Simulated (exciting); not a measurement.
# Electron–core-hole interaction in the I L₃ spectrum of AgI

How far do the exchange and direct terms reshape the I L₃ edge of AgI?

Method: X-ray absorption, core-level Bethe-Salpeter equation, exchange and statically screened direct term, Tamm-Dancoff, all-electron LAPW+lo LDA, in exciting sodium.

### 1. The starting structure

Symmetry: Fm-3m, No. 225, cubic system. Conventional cell: a = 6.067 Å, b = 6.067 Å, c = 6.067 Å, α = 90.00°, β = 90.00°, γ = 90.00°. I has 6 Ag at 3.03 Å nearest. Nearest to Ag lie 6 I at 3.03 Å. Farther neighbours and most contacts between anions are not listed.

As a file:

```
I Ag
1.0
     0.00000    3.03350    3.03350
     3.03350    0.00000    3.03350
     3.03350    3.03350    0.00000
I Ag
1 1
Cartesian
  3.0335 3.0335 3.0335
  0.0000 0.0000 0.0000
```

Differences between curves are given as r.m.s. difference over r.m.s. height.

### 2. The self-consistent potential

The species files are the program's own, with muffin-tin radii set in the input.

Contents of input.xml:

```
<input>
  <title>AgI</title>
  <structure speciespath="." autormt="false" epslat="1.0e-5">
    <crystal>
      <basevect>0.0000000000 5.7324841980 5.7324841980</basevect>
      <basevect>5.7324841980 0.0000000000 5.7324841980</basevect>
      <basevect>5.7324841980 5.7324841980 0.0000000000</basevect>
    </crystal>
    <species speciesfile="I.xml" rmt="2.300">
      <atom coord="0.5000000000 0.5000000000 0.5000000000"/>
    </species>
    <species speciesfile="Ag.xml" rmt="2.300">
      <atom coord="0.0000000000 0.0000000000 0.0000000000"/>
    </species>
  </structure>
  <groundstate do="fromscratch" xctype="LDA_PW" ngridk="4 4 4" rgkmax="7" gmaxvr="14" nempty="8" swidth="0.001" maxscl="100" epsengy="1e-5"/>
</input>
```

Started as:

```
OMP_NUM_THREADS=1 mpirun -n 2 exciting
```

Numbers of over 12 decimals in the logs are rounded to 6 here.

The log of the run:

```text
EXCITING SODIUM started
********************************************************************************
* Ground-state run starting from atomic densities                              *
********************************************************************************
+ Starting initialization                                                      +
[... lattice and species ...]
 Spin treatment                             :    spin-unpolarised
 Number of Bravais lattice symmetries       :      48
[...]
+ Self-consistent loop stopped                                                 +
 STATE.OUT is written
********************************************************************************
* Groundstate module stopped                                                   *
********************************************************************************
 Total time spent (seconds)                 :        64.57
- CAUTION! Warnings have been written in file WARNING.OUT !                    -
| EXCITING SODIUM stopped                                                      =
[key lines of the parts left out:]
Total energy                               :    -12425.72395289
Fermi energy                               :         0.16541727
```

Wall time 68 s (2 MPI ranks of Intel Xeon at 2.50GHz (Skylake/Cascade Lake), shared host).

The warnings file holds hints only, no warning.

The mesh shows a gap of 0.34 eV. Core levels (Dirac, from the valence top):

```tsv
atom	level	energy (eV)
I	2s1/2	-5080.8
I	2p1/2	-4769.1
I	2p3/2	-4470.8
I	3s1/2	-1020.6
I	3p1/2	-891.5
I	3p3/2	-835.4
I	3d3/2	-607.1
I	3d5/2	-595.3
I	4s1/2	-174.4
I	4p1/2	-129.3
I	4p3/2	-118.3
```

### 3. A richer basis for the empty states

Each species file gets more local orbitals, built from u and its energy derivative at 0.15 Ha and u at 0.9 Ha.

input.xml is that of step 2.

Contents of SPECIES.xml, added lines:

```
<lo l="L">  <!-- L = 0, 1, 2 -->
  <wf matchingOrder="0" trialEnergy="0.1500" searchE="false"/>
  <wf matchingOrder="1" trialEnergy="0.1500" searchE="false"/>
  <wf matchingOrder="0" trialEnergy="0.9000" searchE="false"/>
</lo>
```

Started as:

```
OMP_NUM_THREADS=1 mpirun -n 2 exciting
```

The log of the run:

```text
EXCITING SODIUM started
********************************************************************************
* Ground-state run starting from atomic densities                              *
********************************************************************************
+ Starting initialization                                                      +
[... lattice and species ...]
 Spin treatment                             :    spin-unpolarised
 Number of Bravais lattice symmetries       :      48
[...]
+ Self-consistent loop stopped                                                 +
 STATE.OUT is written
********************************************************************************
* Groundstate module stopped                                                   *
********************************************************************************
 Total time spent (seconds)                 :        69.53
- CAUTION! Warnings have been written in file WARNING.OUT !                    -
| EXCITING SODIUM stopped                                                      =
[key lines of the parts left out:]
Total energy                               :    -12425.72430104
Fermi energy                               :         0.16570061
```

The job ended after 72 s (2 MPI ranks).

Against the first ground state the total energy moves by -5 meV an atom and the gap by -0.01 eV.

### 4. Screening, kernels and BSE for I atom 1

The absorber has 6 Ag at 3.03 Å (octahedral, site symmetry m-3m).

Changes to input.xml since step 3:

```diff
@@ -15,3 +15,19 @@
   </structure>
-  <groundstate do="fromscratch" xctype="LDA_PW" ngridk="4 4 4" rgkmax="7" gmaxvr="14" nempty="8" swidth="0.001" maxscl="100" epsengy="1e-5"/>
+  <groundstate do="skip" xctype="LDA_PW" ngridk="4 4 4" rgkmax="7" gmaxvr="14" nempty="8" swidth="0.001" maxscl="100" epsengy="1e-5"/>
+  <xs xstype="BSE" ngridk="4 4 4" ngridq="4 4 4" vkloff="0.097 0.273 0.493" rgkmax="7" nempty="25" gqmax="3" lmaxapwwf="5" lmaxemat="3" broad="0.05659" tevout="true">
+    <energywindow intv="163.868 165.485" points="439"/>
+    <screening screentype="full" nempty="45"/>
+    <BSE xas="true" xasspecies="1" xasatom="1" xasedge="L3" bsetype="singlet" nstlxas="1 21"/>
+    <qpointset>
+      <qpoint>0 0 0</qpoint>
+    </qpointset>
+    <plan>
+      <doonly task="xsgeneigvec"/>
+      <doonly task="writepmatxs"/>
+      <doonly task="scrgeneigvec"/>
+      <doonly task="scrwritepmat"/>
+      <doonly task="screen"/>
+      <doonly task="scrcoulint"/>
+    </plan>
+  </xs>
 </input>
```

Contents of input.xml for the exchange start (cutoff and plan only):

```
  gqmax="2"
  <plan>
    <doonly task="exccoulint"/>
  </plan>
```

Contents of input.xml for the last start (plan only):

```
  <plan>
    <doonly task="bse"/>
  </plan>
```

Started as:

```
OMP_NUM_THREADS=1 mpirun -n 2 exciting
OMP_NUM_THREADS=1 mpirun -n 2 exciting
OMP_NUM_THREADS=2 exciting
```

The log of the run:

```text
| EXCITING SODIUM started for task xsgeneigvec ( 301)                          =
One-shot GS runs for BSE calculations
One-shot GS runs for k+qmt/2 grids
Info(xsgeneigvec): Generating eigenvectors for Q-point      1
Info(xsgeneigvec): Generation of eigenvectors finished
| EXCITING SODIUM started for task writepmatxs ( 320)                          =
Info(writepmatxs): Momentum matrix elements finished
| EXCITING SODIUM started for task scrgeneigvec ( 401)                         =
One-shot GS runs for BSE calculations
One-shot GS runs for k+qmt/2 grids
[...]
Info(setup_bse_block): Setting up RR part of hamiltonian
Info(setup_bse_block): Singlet spin state
Info(bse): Diagonalizing RR Hamiltonian (TDA)
Info(bse): Invoking Lapack routine ZHEEVR
      5376 eigen solutions found in the interval:
         i1=       1 i2=    5376
Info(bse): Writing excition energies and oscillator strengths to text file.
Info(makespectrum_dist): Making spectrum using formula for coupling with time reversed AR basis.
Info(makespectrum_dist): Using formalism for vanishing momentum transfer.
Info(writederived): Writing quantities derived from the macroscopic dielectric function.
Info(bselauncher): Spectrum finished for iqmt=  1
Info(bselauncher): All done for BSE type singlet
```

It took 46 min on 2 MPI ranks.

Wall time by task: xsgeneigvec 19 s, writepmatxs 54 s, scrgeneigvec 16 s, scrwritepmat 12 s, screen 5.9 min, scrcoulint 16 min, exccoulint 18 min, bse 4.9 min.

The I L₃ spectrum of I atom 1 (energy from the Kohn–Sham onset, core level to the lowest empty state found on the meshes used, 4471.07 eV; the ground-state mesh sets it, and the shifted mesh has its lowest transition 0.40 eV above it; Im ε scaled to the maximum of the singlet run; cut below the end of the band set):

```tsv
E (eV)	Im ε
-8.5	0.03
-8.0	0.03
-7.5	0.03
-7.0	0.03
-6.5	0.04
-6.0	0.04
-5.5	0.04
-5.0	0.04
-4.5	0.05
-4.0	0.05
-3.5	0.06
-3.0	0.07
-2.5	0.08
-2.0	0.09
-1.5	0.10
-1.0	0.12
-0.5	0.15
0.0	0.18
0.5	0.22
1.0	0.26
1.5	0.30
2.0	0.35
2.5	0.40
3.0	0.46
3.5	0.52
4.0	0.59
4.5	0.65
5.0	0.70
5.5	0.71
6.0	0.69
6.5	0.68
7.0	0.66
7.5	0.67
8.0	0.69
8.5	0.73
9.0	0.78
9.5	0.83
10.0	0.88
10.5	0.93
11.0	0.96
11.5	0.99
12.0	1.00
12.5	0.99
13.0	0.96
13.5	0.93
14.0	0.90
14.5	0.88
15.0	0.87
15.5	0.85
16.0	0.83
16.5	0.80
17.0	0.78
17.5	0.77
18.0	0.76
18.5	0.76
19.0	0.76
19.5	0.74
20.0	0.71
```

Maxima (height): 5.4 eV (0.71) and 12.0 eV (1.00).

The Hamiltonian has 5376 rows. The lowest groups of eigenvalues and the brightest ones, on the scale above (the program counts from the shifted mesh's onset, 0.40 eV higher). Core spinors bring spin-forbidden partners, so dark means forbidden by spin or by symmetry, and the shifted mesh splits states that symmetry would keep together:

```tsv
energy (eV)	states within 10 meV	relative strength
0.104	4	0.16
0.276	4	0.17
0.292	4	0.15
0.705	4	0.16
0.808	8	0.45
0.869	4	0.048
4.863	4	1.00
10.157	8	0.88
10.878	12	0.83
11.164	8	0.72
11.654	4	0.59
12.110	8	0.59
```

### 5. Independent particles

Changes to input.xml since step 4:

```diff
@@ -19,3 +19,3 @@
     <screening screentype="full" nempty="45"/>
-    <BSE xas="true" xasspecies="1" xasatom="1" xasedge="L3" bsetype="singlet" nstlxas="1 21"/>
+    <BSE xas="true" xasspecies="1" xasatom="1" xasedge="L3" bsetype="IP" nstlxas="1 21"/>
     <qpointset>
@@ -24,8 +24,3 @@
     <plan>
-      <doonly task="xsgeneigvec"/>
-      <doonly task="writepmatxs"/>
-      <doonly task="scrgeneigvec"/>
-      <doonly task="scrwritepmat"/>
-      <doonly task="screen"/>
-      <doonly task="scrcoulint"/>
+      <doonly task="bse"/>
     </plan>
```

Started as:

```
OMP_NUM_THREADS=2 exciting
```

The log of the run:

```text
| EXCITING SODIUM started for task bse ( 445)                                  =
Info(bselauncher): Init time:    2.193663
Info(bselauncher): Setting up and diagonalizing BSE Hamiltonian.
Info(bselauncher): Using momentum transfer vectors from list :   1 to  1
Info(bselauncher): Distributing qmt-points over   1 processes.
Info(bselauncher): BSE type: IP
Info(bselauncher): Momentum transfer list index: iqmt=  1
Info(bselauncher): Momentum transfer: vqmtl=   0.000   0.000   0.000
Info(bse): Inspecting occupations...
Info(setranges_modxs): Number of non-reduced k-points:       64
[...]
highest unoccupied state:  39
  Opening gap with a scissor of:      0.000/H      0.000/eV
Info(select_transitions): Number of participating transitions:    5376
Info(bse): Selecting transitions...
Info(bse):bsegap (eV):  4471.465545
Info(bse): IP requested, nothing much to do
Info(bse): Writing excition energies and oscillator strengths to text file.
Info(makespectrum_dist): Making spectrum using formula for coupling with time reversed AR basis.
Info(makespectrum_dist): Using formalism for vanishing momentum transfer.
Info(writederived): Writing quantities derived from the macroscopic dielectric function.
Info(bselauncher): Spectrum finished for iqmt=  1
Info(bselauncher): All done for BSE type IP
```

Wall time 4.5 s (2 threads).

Maxima (height): 13.4 eV (0.96) and 19.9 eV (0.96). The spectrum differs from the singlet run by 22 % r.m.s. Moving the earlier curve by +2.4 eV leaves 11 %. The highest maximum lies at 13.4 eV (0.96), against 12.0 eV (1.00).

### 6. Exchange alone

Changes to input.xml since step 5:

```diff
@@ -19,3 +19,3 @@
     <screening screentype="full" nempty="45"/>
-    <BSE xas="true" xasspecies="1" xasatom="1" xasedge="L3" bsetype="IP" nstlxas="1 21"/>
+    <BSE xas="true" xasspecies="1" xasatom="1" xasedge="L3" bsetype="RPA" nstlxas="1 21"/>
     <qpointset>
```

Started as:

```
OMP_NUM_THREADS=2 exciting
```

The log of the run:

```text
| EXCITING SODIUM started for task bse ( 445)                                  =
Info(bselauncher): Init time:    2.523851
Info(bselauncher): Setting up and diagonalizing BSE Hamiltonian.
Info(bselauncher): Using momentum transfer vectors from list :   1 to  1
Info(bselauncher): Distributing qmt-points over   1 processes.
Info(bselauncher): BSE type: RPA
Info(bselauncher): Momentum transfer list index: iqmt=  1
Info(bselauncher): Momentum transfer: vqmtl=   0.000   0.000   0.000
Info(bse): Inspecting occupations...
Info(setranges_modxs): Number of non-reduced k-points:       64
[...]
Info(setup_bse_block): Setting up RR part of hamiltonian
Info(setup_bse_block): Using RPA approximation
Info(bse): Diagonalizing RR Hamiltonian (TDA)
Info(bse): Invoking Lapack routine ZHEEVR
      5376 eigen solutions found in the interval:
         i1=       1 i2=    5376
Info(bse): Writing excition energies and oscillator strengths to text file.
Info(makespectrum_dist): Making spectrum using formula for coupling with time reversed AR basis.
Info(makespectrum_dist): Using formalism for vanishing momentum transfer.
Info(writederived): Writing quantities derived from the macroscopic dielectric function.
Info(bselauncher): Spectrum finished for iqmt=  1
Info(bselauncher): All done for BSE type RPA
```

Elapsed: 6.1 min, on 2 threads.

Maxima (height): 13.4 eV (0.96) and 19.9 eV (0.96). The spectrum is that of the independent-particle run within 1 %.

### 7. Another input

In this try the input is made faulty on purpose, to show what that does.

Changes to input.xml since step 6:

```diff
@@ -16,6 +16,6 @@
   <groundstate do="skip" xctype="LDA_PW" ngridk="4 4 4" rgkmax="7" gmaxvr="14" nempty="8" swidth="0.001" maxscl="100" epsengy="1e-5"/>
-  <xs xstype="BSE" ngridk="4 4 4" ngridq="4 4 4" vkloff="0.097 0.273 0.493" rgkmax="7" nempty="25" gqmax="3" lmaxapwwf="5" lmaxemat="3" broad="0.05659" tevout="true">
+  <xs xstype="BSE" ngridk="4 4 4" ngridq="4 4 4" vkloff="0.097 0.273 0.493" rgkmax="7" nempty="25" gqmax="0.6" lmaxapwwf="5" lmaxemat="3" broad="0.05659" tevout="true">
     <energywindow intv="163.868 165.485" points="439"/>
     <screening screentype="full" nempty="45"/>
-    <BSE xas="true" xasspecies="1" xasatom="1" xasedge="L3" bsetype="RPA" nstlxas="1 21"/>
+    <BSE xas="true" xasspecies="1" xasatom="1" xasedge="L3" bsetype="singlet" nstlxas="1 21"/>
     <qpointset>
@@ -24,3 +24,6 @@
     <plan>
-      <doonly task="bse"/>
+      <doonly task="xsgeneigvec"/>
+      <doonly task="screen"/>
+      <doonly task="scrcoulint"/>
+      <doonly task="exccoulint"/>
     </plan>
```

Started as:

```
OMP_NUM_THREADS=1 mpirun -n 2 exciting
```

The log of the run:

```text
| EXCITING SODIUM started for task xsgeneigvec ( 301)                          =
One-shot GS runs for BSE calculations
One-shot GS runs for k+qmt/2 grids
Info(xsgeneigvec): Generating eigenvectors for Q-point      1
Info(xsgeneigvec): Generation of eigenvectors finished
| EXCITING SODIUM started for task screen ( 430)                               =
Info(screenlauncher): Calculating screening for unshifted q-grid.
Info(screenlauncher): Number of q points:       8
Info(screenlauncher): lowest (partially)  unoccupied state:     19
Info(screenlauncher): highest (partially) occupied state  :     18
Info(screenlauncher): number of occupied states considered:   18
Info(screenlauncher): number of unoccupied states considered:   46
Info(screenlauncher): Starting loop over q-points
Info(screenlauncher): Screening for unshifted q-grid finished
Info(screenlauncher): Screening finished
| EXCITING SODIUM started for task scrcoulint ( 440)                           =
Info(scrcoulintlauncher): Setting up screened Coulomb interaction matrix W.
Info(scrcoulintlauncher): Using momentum transfer vectors from list :   1 to  1
Info(scrcoulintlauncher): Calculating screened Coulomb interaction matrix W
Info(scrcoulintlauncher): Momentum transfer list index: iqmt=  1
Info(scrcoulintlauncher): Momentum transfer: vqmtl=   0.000   0.000   0.000
Info(scrcoulintlauncher): Calculating RR block of W
Info(scrcoulint): Inspecting occupations...
Info(setranges_modxs): Number of non-reduced k-points:       64
Info(setranges_modxs): Number of states considered:       44
Info(setranges_modxs): Number of (partially) occupied states:       36
Info(setranges_modxs): Highest (partially) occupied states:       18
Info(setranges_modxs): Number of (partially) unoccupied states:       26
Info(setranges_modxs): Lowest (partially) unoccupied states:       19
Info(scrcoulint): Selecting transitions...
Info(select_transitions): Inspecting transitions in the  band interval:
  lowest occupied state:   7
  highest occupied state:  10
  lowest unoccupied state:  19
  highest unoccupied state:  39
  Opening gap with a scissor of:      0.000/H      0.000/eV
Info(select_transitions): Number of participating transitions:    5376
Info(scrcoulint): Size of file SCCLI will be about     0.218697 GB
Info(scrcoulint): Using q-grid
Info(scrcoulint): Number of reduced q-points:      8
Info(scrcoulint): Number of non-reduced q-points:     64
 ** On entry to ZGETRF parameter number  4 had an illegal value
Error(zinvert_lapack): zgetrf returned non-zero info :       -4
MPI_ABORT was invoked on rank 1 in communicator MPI_COMM_WORLD
  Proc: [[45567,1],1]
  Errorcode: 101
NOTE: invoking MPI_ABORT causes Open MPI to kill all MPI processes.
You may or may not see output from other processes, depending on
exactly when Open MPI kills them.
"abort". This may have caused other processes in the application to be
terminated by signals sent by prterun (as reported here).

```

Wall time 92 s (2 MPI ranks).

The run ended with an error.

The program's message: “Error(zinvert_lapack): zgetrf returned non-zero info :       -4”

What this input changed: cutoff of the screened term (bohr⁻¹) from 3 to 0.6 and cutoff of the exchange term (bohr⁻¹) from 2 to 0.6.

[end of part 1 of 2]

[Banner, clock and machine lines of the logs are left out without a mark of their own.]

[Logs are printed without paths, hosts, clocks, repeated set-up lines and the standing remarks that a program may print on its own settings, such as how far it seeks lower states.]

[Hosts, paths, dates, database ids (printed as entryN), source tags and the programs' standing remarks are cut or masked in the printed files.]
